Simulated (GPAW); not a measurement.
**Optical spectrum of Se, level by level**

How far do the settings move the optical read-outs of Se?

Calculated with GPAW 26.7.0; DFT, LDA, plane-wave PAW (GPAW data sets), scalar-relativistic, RPA, optical limit.

This is a report of a sequence of runs, with most program output left out.

## Step 1: Set-up

It takes space group P3_121 (No. 152, trigonal). The conventional cell has a = 4.366 Å, b = 4.366 Å, c = 4.954 Å, α = 90.00°, β = 90.00°, γ = 120.00°. Nearest to Se lie 2 Se at 2.37 Å.

## Step 2: Ground state

The self-consistent density comes first; it also tells whether there is a gap, which decides the occupations and the need for a Drude term.

This step: DFT, LDA, plane-wave PAW (GPAW data sets), scalar-relativistic, ground state (GPAW 26.7.0).

gs.py reads:

```python
from ase import Atoms
from ase.dft.bandgap import bandgap
from gpaw import GPAW, PW, FermiDirac

atoms = Atoms(['Se', 'Se', 'Se'],
              cell=[[4.36620000, 0.00000000, 0.00000000],
                    [-2.18310000, 3.78124012, 0.00000000],
                    [0.00000000, 0.00000000, 4.95360000]],
              scaled_positions=[[0.77460000, 0.77460000, 0.00000000],
                                [0.00000000, 0.22540000, 0.66666667],
                                [0.22540000, 0.00000000, 0.33333333]],
              pbc=[True, True, True])
atoms.calc = GPAW(mode=PW(500), xc='LDA', kpts={'size': (6, 6, 5), 'gamma': True},
                  occupations=FermiDirac(0.05), maxiter=150, txt='gs.txt')
print('energy (eV)', atoms.get_potential_energy())
print('Fermi level (eV)', atoms.calc.get_fermi_level())
print('valence electrons', atoms.calc.get_number_of_electrons())
print('gap (eV)', bandgap(atoms.calc, output=None)[0])
print('direct gap (eV)', bandgap(atoms.calc, direct=True, output=None)[0])
atoms.calc.write('gs.gpw')
```

Started as:

```
OMP_NUM_THREADS=1 python gs.py
```

The job ended after 31 s (1 thread of Arm Neoverse V2, shared host; peak memory 0.2 GiB).

This step gave:

| Item | Value |
| --- | --- |
| energy | -12.31 eV |
| Fermi energy | 4.724 eV |
| gap on the k-mesh | 1.180 eV |
| direct gap on the mesh | 1.406 eV |
| electrons | 18 |

There is a gap, 1.18 eV on this mesh (points off the mesh can give less), so no carriers' term is needed.

## Step 3: Bands for the response

At the fixed density, many empty bands are solved on the mesh of the response, since the spectrum sums over them.

This step: DFT, LDA, plane-wave PAW (GPAW data sets), scalar-relativistic, bands at fixed density (GPAW 26.7.0).

nscf.py reads:

```python
from ase.dft.bandgap import bandgap
from gpaw import GPAW, FermiDirac

calc = GPAW('gs.gpw').fixed_density(kpts={'size': (12, 12, 12), 'gamma': True}, nbands=31, convergence={'bands': 25},
                                    occupations=FermiDirac(0.001), txt='nscf.txt')
print('gap (eV)', bandgap(calc, output=None)[0])
print('direct gap (eV)', bandgap(calc, direct=True, output=None)[0])
calc.write('full.gpw', mode='all')
```

Started as:

```
OMP_NUM_THREADS=1 python nscf.py
```

Wall time 11 min (1 thread); peak memory 1.4 GiB.

Numbers from this step:

- gap on the k-mesh: 0.9067 eV
- direct gap on the mesh: 1.124 eV

## Step 4: Dielectric function, RPA

Transitions between filled and empty bands, summed over the zone, give the optical response, so mesh, band count and broadening shape it.

The induced potential is part of this response.

This step: DFT, LDA, plane-wave PAW (GPAW data sets), scalar-relativistic, RPA, optical limit (GPAW 26.7.0).

df.py reads:

```python
from gpaw.response.df import DielectricFunction

df = DielectricFunction('full.gpw', frequencies={'type': 'nonlinear', 'domega0': 0.03, 'omega2': 8},
                        ecut=80,
                        eta=0.1,
                        nbands=25,
                        txt='df.txt')
for direction in ['x', 'z']:
    df.get_dielectric_function(xc='RPA', direction=direction, filename=f'df_{direction}.csv')
```

Started as:

```
OMP_NUM_THREADS=1 python df.py
```

Run time: 93 s. Hardware: 1 thread; peak memory 0.72 GiB.

Numbers from this step:

```
electronic dielectric constant ε∞, mean over x, y and z (by symmetry where fewer were run) : 11.11
```

Sum at mesh points, not converged in k; values under the direct gap are tails of Lorentzian lines. Table of Im ε by photon energy; read off at these points:

| photon energy (eV) | E ∥ x | E ∥ z |
| --- | --- | --- |
| 0.00 | 0 | 0 |
| 0.50 | 0.162 | 0.212 |
| 1.00 | 0.870 | 0.728 |
| 1.50 | 4.90 | 6.41 |
| 2.00 | 5.35 | 8.66 |
| 2.50 | 10.7 | 21.1 |
| 2.86 | 12.7 | 27.7 |
| 2.90 | 12.8 | 27.6 |
| 3.00 | 12.3 | 26.1 |
| 3.50 | 9.29 | 15.8 |
| 4.00 | 6.33 | 8.09 |
| 4.50 | 3.48 | 4.84 |
| 5.00 | 2.42 | 3.62 |
| 5.50 | 2.13 | 3.81 |
| 6.00 | 1.58 | 3.68 |
| 6.50 | 1.75 | 5.32 |
| 7.00 | 1.84 | 5.12 |
| 7.50 | 2.20 | 7.23 |
| 8.00 | 2.93 | 5.87 |
| 8.50 | 2.89 | 4.58 |
| 9.00 | 2.88 | 3.55 |
| 9.50 | 3.86 | 1.97 |
| 9.75 | 4.01 | 1.44 |
| 10.00 | 3.74 | 1.36 |
| 10.50 | 3.27 | 1.55 |
| 11.00 | 3.31 | 1.50 |
| 11.50 | 3.04 | 1.22 |
| 12.00 | 2.57 | 1.06 |
| 12.50 | 2.42 | 0.929 |
| 13.00 | 2.03 | 0.849 |

The most distinct maxima of the Im ε (E ∥ x) lie at 2.90 and 9.75 eV, the highest at 2.90 eV. 

## Step 5: Long-range kernel, α = 0.2 with scissors of 1.5 eV

The long-range kernel −α/q² adds an attraction of electron and hole with one typed parameter; it suits continuum excitons, not bound series.

This step: DFT, LDA, plane-wave PAW (GPAW data sets), scalar-relativistic, linear-response TDDFT with the long-range kernel, α = 0.2, optical limit (GPAW 26.7.0).

df.py reads:

```python
from gpaw.response.df import DielectricFunction

df = DielectricFunction('full.gpw', frequencies={'type': 'nonlinear', 'domega0': 0.03, 'omega2': 8},
                        ecut=80,
                        eta=0.1,
                        nbands=25,
                        eshift=1.5,
                        txt='df.txt')
for direction in ['x']:
    df.get_dielectric_function(xc='LR0.2', direction=direction, filename=f'df_{direction}.csv')
```

Started as:

```
OMP_NUM_THREADS=1 python df.py
```

Run time: 91 s. Hardware: 1 thread; peak memory 0.72 GiB.

This step gave:

```
electronic dielectric constant ε∞ along x : 7.446
main peak of Im epsilon, first axis       : 4.107 eV
```

The runs together. Im ε against photon energy; read off at these points:

| photon energy (eV) | base run | long-range kernel, α = 0.2 with scissors of 1.5 eV |
| --- | --- | --- |
| 0.00 | 0 | 0 |
| 0.50 | 0.162 | 0.0344 |
| 1.00 | 0.870 | 0.0777 |
| 1.50 | 4.90 | 0.147 |
| 2.00 | 5.35 | 0.305 |
| 2.50 | 10.7 | 1.28 |
| 2.90 | 12.8 | 5.95 |
| 3.00 | 12.3 | 6.88 |
| 3.50 | 9.29 | 7.24 |
| 4.00 | 6.33 | 14.1 |
| 4.11 | 5.46 | 15.1 |
| 4.50 | 3.48 | 12.5 |
| 5.00 | 2.42 | 8.72 |
| 5.50 | 2.13 | 5.75 |
| 6.00 | 1.58 | 3.23 |
| 6.50 | 1.75 | 2.37 |
| 7.00 | 1.84 | 2.10 |
| 7.50 | 2.20 | 1.61 |
| 8.00 | 2.93 | 1.82 |
| 8.50 | 2.89 | 1.93 |
| 9.00 | 2.88 | 2.34 |
| 9.50 | 3.86 | 3.08 |
| 9.75 | 4.01 | 3.08 |
| 10.00 | 3.74 | 3.00 |
| 10.50 | 3.27 | 3.01 |
| 11.00 | 3.31 | 3.99 |
| 11.50 | 3.04 | 3.84 |
| 12.00 | 2.57 | 3.34 |
| 12.50 | 2.42 | 3.32 |
| 13.00 | 2.03 | 3.01 |

ε∞ along x goes from 9.50 to 7.45, at about the same cost with the bands' step included (this step alone took 91 s, against 93 s). Kernel and scissors change together here, so their effects are mixed. The two runs hold different numbers of directions, so their times don't compare closely.

## Step 6: Bootstrap kernel with scissors of 0.5 eV

The bootstrap kernel takes its long-range strength from the dielectric function itself, with no typed parameter.

This step: DFT, LDA, plane-wave PAW (GPAW data sets), scalar-relativistic, linear-response TDDFT with the bootstrap kernel, optical limit (GPAW 26.7.0).

df.py reads:

```python
from gpaw.response.df import DielectricFunction

df = DielectricFunction('full.gpw', frequencies={'type': 'nonlinear', 'domega0': 0.03, 'omega2': 8},
                        ecut=80,
                        eta=0.1,
                        nbands=25,
                        eshift=0.5,
                        txt='df.txt')
for direction in ['x']:
    df.get_dielectric_function(xc='Bootstrap', direction=direction, filename=f'df_{direction}.csv')
```

Started as:

```
OMP_NUM_THREADS=1 python df.py
```

The job ended after 91 s (1 thread; peak memory 0.72 GiB).

Numbers from this step:

| Property | Result |
| --- | --- |
| electronic dielectric constant ε∞ along x | 9.055 |
| main peak of Im epsilon, first axis | 3.118 eV |

The runs together. Im ε against photon energy; read off at these points:

| photon energy (eV) | base run | bootstrap kernel with scissors of 0.5 eV |
| --- | --- | --- |
| 0.00 | 0 | 0 |
| 0.50 | 0.162 | 0.0914 |
| 1.00 | 0.870 | 0.255 |
| 1.50 | 4.90 | 1.18 |
| 2.00 | 5.35 | 6.43 |
| 2.50 | 10.7 | 6.80 |
| 2.90 | 12.8 | 12.4 |
| 3.00 | 12.3 | 13.4 |
| 3.10 | 11.2 | 14.5 |
| 3.50 | 9.29 | 12.6 |
| 4.00 | 6.33 | 8.90 |
| 4.50 | 3.48 | 5.89 |
| 5.00 | 2.42 | 3.28 |
| 5.50 | 2.13 | 2.38 |
| 6.00 | 1.58 | 2.10 |
| 6.50 | 1.75 | 1.60 |
| 7.00 | 1.84 | 1.80 |
| 7.50 | 2.20 | 1.90 |
| 8.00 | 2.93 | 2.30 |
| 8.50 | 2.89 | 3.04 |
| 9.00 | 2.88 | 2.97 |
| 9.50 | 3.86 | 2.99 |
| 9.75 | 4.01 | 3.60 |
| 10.00 | 3.74 | 3.96 |
| 10.50 | 3.27 | 3.77 |
| 11.00 | 3.31 | 3.29 |
| 11.50 | 3.04 | 3.28 |
| 12.00 | 2.57 | 2.98 |
| 12.50 | 2.42 | 2.52 |
| 13.00 | 2.03 | 2.37 |

ε∞ along x goes from 9.50 to 9.05, at about the same cost with the bands' step included (this step alone took 91 s, against 93 s). Kernel and scissors change together here, so their effects are mixed. The two runs hold different numbers of directions, so their times don't compare closely.

## Step 7: Scissors of 0.5 eV

The gap is opened by hand; the transitions move up and the static response falls.

This step: DFT, LDA, plane-wave PAW (GPAW data sets), scalar-relativistic, RPA, optical limit (GPAW 26.7.0).

df.py, as its differences from that of step 6:

```diff
@@ -9,2 +9,2 @@
 for direction in ['x']:
-    df.get_dielectric_function(xc='Bootstrap', direction=direction, filename=f'df_{direction}.csv')
+    df.get_dielectric_function(xc='RPA', direction=direction, filename=f'df_{direction}.csv')
```

Started as:

```
OMP_NUM_THREADS=1 python df.py
```

Elapsed: 92 s, on 1 thread; peak memory 0.72 GiB.

Read-outs, printed or worked out from the files:

```
electronic dielectric constant ε∞ along x : 8.316
main peak of Im epsilon, first axis       : 3.415 eV
```

The runs together. Table of Im ε by photon energy; read off at these points:

| photon energy (eV) | base run | scissors of 0.5 eV |
| --- | --- | --- |
| 0.00 | 0 | 0 |
| 0.50 | 0.162 | 0.0752 |
| 1.00 | 0.870 | 0.206 |
| 1.50 | 4.90 | 0.901 |
| 2.00 | 5.35 | 4.93 |
| 2.50 | 10.7 | 5.38 |
| 2.90 | 12.8 | 9.65 |
| 3.00 | 12.3 | 10.7 |
| 3.43 | 9.92 | 12.9 |
| 3.50 | 9.29 | 12.4 |
| 4.00 | 6.33 | 9.32 |
| 4.50 | 3.48 | 6.36 |
| 5.00 | 2.42 | 3.50 |
| 5.50 | 2.13 | 2.44 |
| 6.00 | 1.58 | 2.14 |
| 6.50 | 1.75 | 1.59 |
| 7.00 | 1.84 | 1.76 |
| 7.50 | 2.20 | 1.85 |
| 8.00 | 2.93 | 2.21 |
| 8.50 | 2.89 | 2.95 |
| 9.00 | 2.88 | 2.91 |
| 9.50 | 3.86 | 2.89 |
| 9.75 | 4.01 | 3.47 |
| 10.00 | 3.74 | 3.87 |
| 10.50 | 3.27 | 3.80 |
| 11.00 | 3.31 | 3.31 |
| 11.50 | 3.04 | 3.35 |
| 12.00 | 2.57 | 3.07 |
| 12.50 | 2.42 | 2.59 |
| 13.00 | 2.03 | 2.45 |

ε∞ along x goes from 9.50 to 8.32, at about the same cost with the bands' step included (this step alone took 92 s, against 93 s). The two runs hold different numbers of directions, so their times don't compare closely.

## Step 8: ALDA kernel

The adiabatic LDA kernel adds short-range exchange and correlation to the response; in crystals it binds no excitons.

This step: DFT, LDA, plane-wave PAW (GPAW data sets), scalar-relativistic, linear-response TDDFT with the ALDA kernel, optical limit (GPAW 26.7.0).

df.py reads:

```python
from gpaw.response.df import DielectricFunction

df = DielectricFunction('full.gpw', frequencies={'type': 'nonlinear', 'domega0': 0.03, 'omega2': 8},
                        ecut=80,
                        eta=0.1,
                        nbands=25,
                        txt='df.txt')
for direction in ['x']:
    df.get_dielectric_function(xc='ALDA', direction=direction, filename=f'df_{direction}.csv')
```

Started as:

```
OMP_NUM_THREADS=1 python df.py
```

Elapsed: 96 s, on 1 thread; peak memory 1.4 GiB.

Read-outs, printed or worked out from the files:

| Quantity | Value |
| --- | --- |
| electronic dielectric constant ε∞ along x | 9.939 |

The runs together. Table of Im ε by photon energy; read off at these points:

| photon energy (eV) | base run | ALDA kernel |
| --- | --- | --- |
| 0.000 | 0 | 0 |
| 0.250 | 0.0706 | 0.0748 |
| 0.500 | 0.162 | 0.171 |
| 0.750 | 0.324 | 0.343 |
| 1.000 | 0.870 | 0.922 |
| 1.250 | 3.00 | 3.19 |
| 1.500 | 4.90 | 5.26 |
| 1.750 | 4.67 | 4.98 |
| 2.000 | 5.35 | 5.69 |
| 2.250 | 7.25 | 7.75 |
| 2.500 | 10.7 | 11.3 |
| 2.750 | 12.4 | 12.9 |
| 2.898 | 12.8 | 13.3 |
| 3.000 | 12.3 | 12.8 |
| 3.250 | 10.3 | 10.8 |
| 3.500 | 9.29 | 9.68 |
| 3.750 | 7.77 | 8.04 |
| 4.000 | 6.33 | 6.38 |
| 4.250 | 4.97 | 4.97 |
| 4.500 | 3.48 | 3.41 |
| 4.750 | 2.47 | 2.47 |
| 5.000 | 2.42 | 2.48 |
| 5.250 | 2.29 | 2.40 |
| 5.500 | 2.13 | 2.24 |
| 5.750 | 1.71 | 1.85 |
| 6.000 | 1.58 | 1.75 |
| 6.250 | 1.63 | 1.83 |
| 6.500 | 1.75 | 1.97 |
| 6.750 | 1.81 | 2.03 |
| 7.000 | 1.84 | 2.07 |
| 7.250 | 2.04 | 2.34 |
| 7.500 | 2.20 | 2.59 |
| 7.750 | 2.82 | 3.34 |
| 8.000 | 2.93 | 3.39 |
| 8.250 | 2.94 | 3.43 |
| 8.500 | 2.89 | 3.36 |
| 8.750 | 2.79 | 3.30 |
| 9.000 | 2.88 | 3.57 |
| 9.250 | 3.48 | 4.14 |
| 9.500 | 3.86 | 4.29 |
| 9.750 | 4.01 | 4.35 |
| 10.000 | 3.74 | 3.95 |
| 10.250 | 3.17 | 3.42 |
| 10.500 | 3.27 | 3.64 |
| 10.750 | 3.51 | 3.84 |
| 11.000 | 3.31 | 3.50 |
| 11.250 | 3.04 | 3.22 |
| 11.500 | 3.04 | 3.13 |
| 11.750 | 2.74 | 2.78 |
| 12.000 | 2.57 | 2.61 |
| 12.250 | 2.55 | 2.52 |
| 12.500 | 2.42 | 2.36 |
| 12.750 | 2.31 | 2.20 |
| 13.000 | 2.03 | 1.89 |
| 13.250 | 1.82 | 1.71 |

ε∞ along x goes from 9.50 to 9.94, at about the same cost with the bands' step included (this step alone took 96 s, against 93 s). The two runs hold different numbers of directions, so their times don't compare closely.

## Step 9: Runs side by side

Times include the step that made the bands; memory is that of the last step alone.

Times are for 1 thread of Arm Neoverse V2, shared host. Results by setting:

| no. | run | electronic dielectric constant ε∞ along x | time | memory (GiB) |
| --- | --- | --- | --- | --- |
| 1 | dielectric function, RPA | 9.501 | 13 min | 0.72 |
| 2 | long-range kernel, α = 0.2 with scissors of 1.5 eV | 7.446 | 13 min | 0.72 |
| 3 | bootstrap kernel with scissors of 0.5 eV | 9.055 | 13 min | 0.72 |
| 4 | scissors of 0.5 eV | 8.316 | 13 min | 0.72 |
| 5 | ALDA kernel | 9.939 | 13 min | 1.4 |

## Step 10: What came out

- electronic dielectric constant ε∞, mean over x, y and z (by symmetry where fewer were run) (RPA): 11.1

What this shows: ε∞ moves most in “long-range kernel, α = 0.2 with scissors of 1.5 eV, E ∥ x” (-22 %), “scissors of 0.5 eV, E ∥ x” (-12 %) and “bootstrap kernel with scissors of 0.5 eV, E ∥ x” (-5 %). On the mesh the gap is 0.91 eV and the least direct gap 1.12 eV, so on this mesh the band edges lie at different points. Across the runs of step 9 the electronic dielectric constant ε∞ along x runs from 7.45 (long-range kernel, α = 0.2 with scissors of 1.5 eV) to 9.94 (ALDA kernel). In the base spectrum excitons and phonon-assisted transitions are missing; LDA gaps are as a rule too small, which pulls the onset down and ε∞ up. Long-range and bootstrap kernels model the attraction of electron and hole only roughly. The curves end at 13 eV, about where the summed bands run out. In the base run the sum runs over mesh points 0.14 Å⁻¹ apart with no interpolation, so peaks are partly noise of the mesh; over so small a direct gap single mesh points weigh heavily, so ε∞, n and their changes from run to run can be far off. Besides steps told in other documents, this task had 2 runs with a known fault of program or setting; those not told in a step above aren't shown.

[Machine, clock and banner lines and Python warnings are left out of the logs.]

[Logs are printed without paths, hosts, clocks, repeated set-up lines and the standing remarks that a program may print on its own settings, such as how far it seeks lower states.]

[Hosts, paths, dates, database ids (printed as entryN), source tags and the programs' standing remarks are cut or masked in the printed files.]
